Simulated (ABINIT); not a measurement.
**TlBr (Pm-3m): G0W0 with ABINIT, start to end**

How does a plane-wave GW calculation on TlBr (Pm-3m) run from the first input to the gap?

Calculated with ABINIT 10.8.3; PBE and many-body steps on it, plane waves.

## 1. Starting point

It takes space group Pm-3m (No. 221, cubic). Conventional cell: a = 3.980 Å, b = 3.980 Å, c = 3.980 Å, α = 90.00°, β = 90.00°, γ = 90.00°. Nearest to Tl lie 8 Br at 3.45 Å. Nearest to Br lie 8 Tl at 3.45 Å. Farther neighbours and most contacts between anions are not listed.

The cell and positions come from the Crystallography Open Database and are kept as given unless a step says otherwise. Spin-orbit coupling is left out unless a step names it.

## 2. Ground state

This step: ABINIT 10.8.3; DFT, PBE, plane waves, norm-conserving pseudopotentials.

The ground-state density comes first.

The input, run.abi:

```
acell 3*1.0 Angstrom
rprim 
  3.980000000000 0.000000000000 0.000000000000
  0.000000000000 3.980000000000 0.000000000000
  0.000000000000 0.000000000000 3.980000000000
ntypat 2
znucl 81 35
natom 2
typat 1 2
xred 
  0.000000000000 0.000000000000 0.000000000000
  0.500000000000 0.500000000000 0.500000000000
pp_dirpath "pseudos"
pseudos "Tl.upf, Br.upf"
ecut 34
ngkpt 6 6 6
nshiftk 1
shiftk 0 0 0
kptopt 1
chksymbreak 0
nband 24
occopt 1
tolvrs 1e-10
nstep 60
prtwf 0
optforces 0
optstress 0
indata_prefix "in"
outdata_prefix "out"
tmpdata_prefix "tmp"
```

On the command line:

```sh
$ OMP_NUM_THREADS=1 mpirun -n 4 abinit run.abi > log
```

Numbers of over 12 decimals in the logs are rounded to 6 here.

The program printed:

```text
.Version 10.8.3 of ABINIT. v10.8.2 released Aug 2026.

 Symmetries : space group Pm -3 m (#221); Bravais cP (primitive cubic)
================================================================================
 Values of the parameters that define the memory need of the present run
     intxc =       0    ionmov =       0      iscf =       7    lmnmax =       7
     lnmax =       7     mgfft =      40  mpssoang =       4    mqgrid =    3001
     natom =       2  nloc_mem =       1    nspden =       1   nspinor =       1
    nsppol =       1      nsym =      48    n1xccc =    2501    ntypat =       2
    occopt =       1   xclevel =       2
-    mband =          24        mffmem =           1         mkmem =           5
       mpw =        4052          nfft =       64000          nkpt =          20
================================================================================
  Rough estimation (10% accuracy) of disk space for files :
================================================================================

--------------------------------------------------------------------------------
------------- Echo of variables that govern the present computation ------------
--------------------------------------------------------------------------------
 -outvars: echo values of preprocessed input variables --------
            acell      1.8897261259E+00  1.8897261259E+00  1.8897261259E+00 Bohr

      chksymbreak           0
             ecut      3.40000000E+01 Hartree
-          fftalg         312

              ixc     -101130
              kpt      0.00000000E+00  0.00000000E+00  0.00000000E+00
                       1.66666667E-01  0.00000000E+00  0.00000000E+00
                       3.33333333E-01  0.00000000E+00  0.00000000E+00
                       5.00000000E-01  0.00000000E+00  0.00000000E+00
                       1.66666667E-01  1.66666667E-01  0.00000000E+00
                       3.33333333E-01  1.66666667E-01  0.00000000E+00
                       5.00000000E-01  1.66666667E-01  0.00000000E+00
                       3.33333333E-01  3.33333333E-01  0.00000000E+00
                       5.00000000E-01  3.33333333E-01  0.00000000E+00
   [... 9 further rows ...]
                       5.00000000E-01  5.00000000E-01  3.33333333E-01
                       5.00000000E-01  5.00000000E-01  5.00000000E-01
         kptrlatt        6    0    0      0    6    0      0    0    6
          kptrlen      4.51266599E+01
P           mkmem           5
            natom           2
            nband          24
            ngfft          40      40      40
             nkpt          20
            nstep          60
             nsym          48
           ntypat           2
              occ      2.000000  2.000000  2.000000  2.000000  2.000000  2.000000
                       2.000000  2.000000  2.000000  2.000000  2.000000  2.000000
                       2.000000  2.000000  2.000000  2.000000  2.000000  2.000000
                       2.000000  0.000000  0.000000  0.000000  0.000000  0.000000
        optforces           0
        optstress           0
            prtwf           0
            rprim      3.9800000000E+00  0.0000000000E+00  0.0000000000E+00
[...]
spgroup         221

           tolvrs      1.00000000E-10

             xred      0.0000000000E+00  0.0000000000E+00  0.0000000000E+00
[...]
znucl       81.00000   35.00000

================================================================================

 chkinp: Checking input parameters for consistency.

================================================================================
== DATASET  1 ==================================================================
-   mpi_nproc: 4, omp_nthreads: 1 (-1 if OMP is not activated)

--- !DatasetInfo
iteration_state: {dtset: 1, }
dimensions: {natom: 2, nkpt: 20, mband: 24, nsppol: 1, nspinor: 1, nspden: 1, mpw: 4052, }
cutoff_energies: {ecut:  34.0, pawecutdg:  -1.0, }
electrons: {nelect:   3.80000000E+01, charge:   0.00000000E+00, occopt:   1.00000000E+00, tsmear:   1.00000000E-02, }

 Real(R)+Recip(G) space primitive vectors, cartesian coordinates (Bohr,Bohr^-1):
 R(1)=  7.5211100  0.0000000  0.0000000  G(1)=  0.1329591  0.0000000  0.0000000
 R(2)=  0.0000000  7.5211100  0.0000000  G(2)=  0.0000000  0.1329591  0.0000000
 R(3)=  0.0000000  0.0000000  7.5211100  G(3)=  0.0000000  0.0000000  0.1329591
 Unit cell volume ucvol=  4.2544735E+02 bohr^3
 Angles (23,13,12)=  9.00000000E+01  9.00000000E+01  9.00000000E+01 degrees

 getcut: wavevector=  0.0000  0.0000  0.0000  ngfft=  40  40  40
         ecut(hartree)=     34.000   => boxcut(ratio)=   2.02616

--- Pseudopotential description ------------------------------------------------
- Tl Generated using ONCVPSP code by D. R. Hamann
- 81.00000  21.00000  220201                  znucl, zion, pspdat
12 -101130 3 -1 2026                          pspcod,pspxc,lmax,lloc,mmax
     nproj     2     2     2     1
  pspatm : epsatm=   25.91746799
         --- l  ekb(1:nproj) -->
[...]
3    7.670230
 pspatm: atomic psp has been read  and splines computed

- Br Generated using ONCVPSP code by D. R. Hamann
- 35.00000  17.00000  171031                  znucl, zion, pspdat
12 -101130 2 -1 1098                          pspcod,pspxc,lmax,lloc,mmax
     nproj     2     2     2     0
  pspatm : epsatm=   32.00824270
         --- l  ekb(1:nproj) -->
[...]
2   -9.090900   -4.055053
 pspatm: atomic psp has been read  and splines computed

   2.20117701E+03                                ecore*ucvol(ha*bohr**3)
--------------------------------------------------------------------------------

_setup2: Arith. and geom. avg. npw (full set) are    4029.292    4029.272

================================================================================

--- !BeginCycle
iteration_state: {dtset: 1, }
solver: {iscf: 7, nstep: 60, nline: 4, wfoptalg: 0, }
tolerances: {tolvrs: 1.00E-10, }

     iter   Etot(hartree)      deltaE(h)  residm     vres2
 ETOT  1  -326.29565021150    -3.263E+02 2.630E-01 9.633E+01
 ETOT  2  -326.49110814109    -1.955E-01 1.140E-02 8.344E+00
 ETOT  3  -326.49341046283    -2.302E-03 1.004E-03 2.155E-01
 ETOT  4  -326.49345603919    -4.558E-05 1.602E-03 8.047E-02
 ETOT  5  -326.49346659537    -1.056E-05 3.218E-04 1.979E-03
 ETOT  6  -326.49346737206    -7.767E-07 5.520E-04 8.226E-05
 ETOT  7  -326.49346738454    -1.248E-08 1.319E-04 8.915E-07
 ETOT  8  -326.49346738470    -1.647E-10 4.111E-04 1.951E-08
 ETOT  9  -326.49346738471    -2.785E-12 1.088E-04 9.113E-10
 ETOT 10  -326.49346738471     1.478E-12 2.340E-04 1.681E-11

 At SCF step   10       vres2   =  1.68E-11 < tolvrs=  1.00E-10 =>converged.

--- !ResultsGS
iteration_state: {dtset: 1, }
comment   : Summary of ground state results
lattice_vectors:
- [  7.5211100,   0.0000000,   0.0000000, ]
- [  0.0000000,   7.5211100,   0.0000000, ]
- [  0.0000000,   0.0000000,   7.5211100, ]
lattice_lengths: [   7.52111,    7.52111,    7.52111, ]
lattice_angles: [ 90.000,  90.000,  90.000, ] # degrees, (23, 13, 12)
lattice_volume:   4.2544735E+02
convergence: {deltae:  1.478E-12, res2:  1.681E-11, residm:  2.340E-04, diffor:  0.000E+00, }
etotal    :  -3.26493467E+02
entropy   :   0.00000000E+00
fermie    :   1.40602578E-01
cartesian_stress_tensor: null
pressure_GPa: null
xred      :
- [  0.0000E+00,   0.0000E+00,   0.0000E+00, Tl]
- [  5.0000E-01,   5.0000E-01,   5.0000E-01, Br]
cartesian_forces: null
force_length_stats: {min: null, max: null, mean: null, }

 Integrated electronic density in atomic spheres:
 ------------------------------------------------
 Atom  Sphere_radius  Integrated_density
    1        2.00000         17.33463539
    2        2.00000         14.19170026
================================================================================

 ----iterations are completed or convergence reached----

 Mean square residual over all n,k,spin=   87.046E-08; max=  23.395E-05
 reduced coordinates (array xred) for    2 atoms
       0.000000000000      0.000000000000      0.000000000000
       0.500000000000      0.500000000000      0.500000000000
 rms dE/dt=  0.0000E+00; max dE/dt=  0.0000E+00; dE/dt below (all hartree)
    1       0.000000000000      0.000000000000      0.000000000000
    2       0.000000000000      0.000000000000      0.000000000000

 cartesian coordinates (angstrom) at end:
    1      0.000000     0.000000     0.000000
    2      1.990000     1.990000     1.990000
 length scales=  1.889726125908  1.889726125908  1.889726125908 bohr
              =  1.000000000000  1.000000000000  1.000000000000 angstroms
 prteigrs : about to open file out_EIG
 Fermi (or HOMO) energy (hartree) =   0.14060   Average Vxc (hartree)=  -0.34822
 Eigenvalues (hartree) for nkpt=  20  k points:
 kpt#   1, nband= 24, wtk=  0.00463, kpt=  0.0000  0.0000  0.0000 (reduced coord)
  -4.46988   -2.45276   -2.45276   -2.45276   -2.04517   -2.04517   -2.04517   -2.04516
  -2.04516   -0.36422   -0.23094   -0.23094   -0.22448   -0.22448   -0.22448   -0.03016
   0.09279    0.09279    0.09279    0.39857    0.39857    0.40627    0.40627    0.40627
 prteigrs : prtvol=0 or 1, do not print more k-points.

--- !EnergyTerms
iteration_state     : {dtset: 1, }
comment             : Components of total free energy in Hartree
kinetic             :  1.32442376936394E+02
hartree             :  9.21343225457680E+01
xc                  : -5.66693693132430E+01
Ewald energy        : -1.75759259554774E+02
psp_core            :  5.17379419602164E+00
local_psp           : -2.81665086809099E+02
non_local_psp       : -4.21502453857751E+01
total_energy        : -3.26493467384706E+02
total_energy_eV     : -8.88433984779484E+03
band_energy         : -4.66096688406463E+01

== END DATASET(S) ==============================================================
================================================================================

 -outvars: echo values of variables after computation  --------
           etotal     -3.2649346738E+02
            nband          24
             nkpt          20
          spgroup         221
 [... the other variables as echoed above ...]

 Calculation completed.
```

It took 22 s on 4 MPI ranks of Intel Xeon Platinum 8375C at 2.90GHz (Ice Lake), shared host; peak memory 0.34 GiB.

This step gave:

* total energy: -8884.3398 eV
* gap: 1.863 eV
* k of the valence top: 0.5, 0, 0
* k of the conduction bottom: 0.5, 0, 0
* least direct gap: 1.863 eV

The gap is direct, at (0.500, 0.000, 0.000).

(Part 1 of 3 ends here.)

[Paths, hosts, dates, memory and timing lines, banners, echoed tables and standing remarks are left out of the program output.]

[Logs are printed without paths, hosts, clocks, repeated set-up lines and the standing remarks that a program may print on its own settings, such as how far it seeks lower states.]

[Runs of the session that timed out or met a known fault of the program may be left out.]

[Hosts, paths, dates, database ids (printed as entryN), source tags and the programs' standing remarks are cut or masked in the printed files.]

[G0W0 gaps are taken among the corrected bands and points alone; a level outside them can change the order at an edge.]

[Where the unnamed code stands beside ABINIT at settings called matched, ABINIT's density can come from a denser mesh and the files from another edition; pairs whose starting gaps differed by over 0.03 eV were left out, so agreement reads better than it is.]
